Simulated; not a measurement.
Rows from a G0W0 calculation on CsSnBr3 (Pm-3m) (G0W0 on PBE, plane waves, PAW; 4×4×4 mesh, 452 empty bands, screening to 100 eV, hard PAW files), in eV. Spin-orbit coupling is left out.

| row | k | band | start | Σx | Σc at the solution | Vxc |
| --- | --- | --- | --- | --- | --- | --- |
| A | (-0.500, -0.500, -0.500) | v2 | 3.390 | -19.595 | 2.882 | -15.809 |
| B | (-0.500, -0.500, -0.500) | v1 | 5.890 | -18.053 | 0.418 | -17.326 |
| C | (-0.500, -0.500, -0.500) | c1 | 6.390 | -7.976 | -3.406 | -11.555 |

**Question.** Give the quasiparticle energies and the shift of each level.

The quasiparticle equation reads E = start + Σx + Σc(E) − Vxc.

| row | E (eV) | shift (eV) |
| --- | --- | --- |
| A | 2.486 | −0.904 |
| B | 5.581 | −0.309 |
| C | 6.563 | +0.173 |

The gap over the computed points goes from 0.50 eV to 0.98 eV.

Limits: not at the basis limit; no spin-orbit coupling; coarse k mesh.

Measured cost: 25 s on 1 × NVIDIA H100 80GB HBM3 (shared by up to 3 runs) with 4 threads of AMD EPYC 7R13 (Zen 3), shared host (G0W0, PBE, CsSnBr3, 5 atoms, k-mesh 4×4×4, cutoff 680 eV, 452 empty bands, screening cutoff 100 eV, contour deformation).

[Runs of the session that timed out or met a known fault of the program may be left out.]

[Cells called generated may have been cut or substituted from an entry of the Crystallography Open Database or the Materials Project.]

[Hosts, paths, dates, database ids (printed as entryN), source tags and the programs' standing remarks are cut or masked in the printed files.]
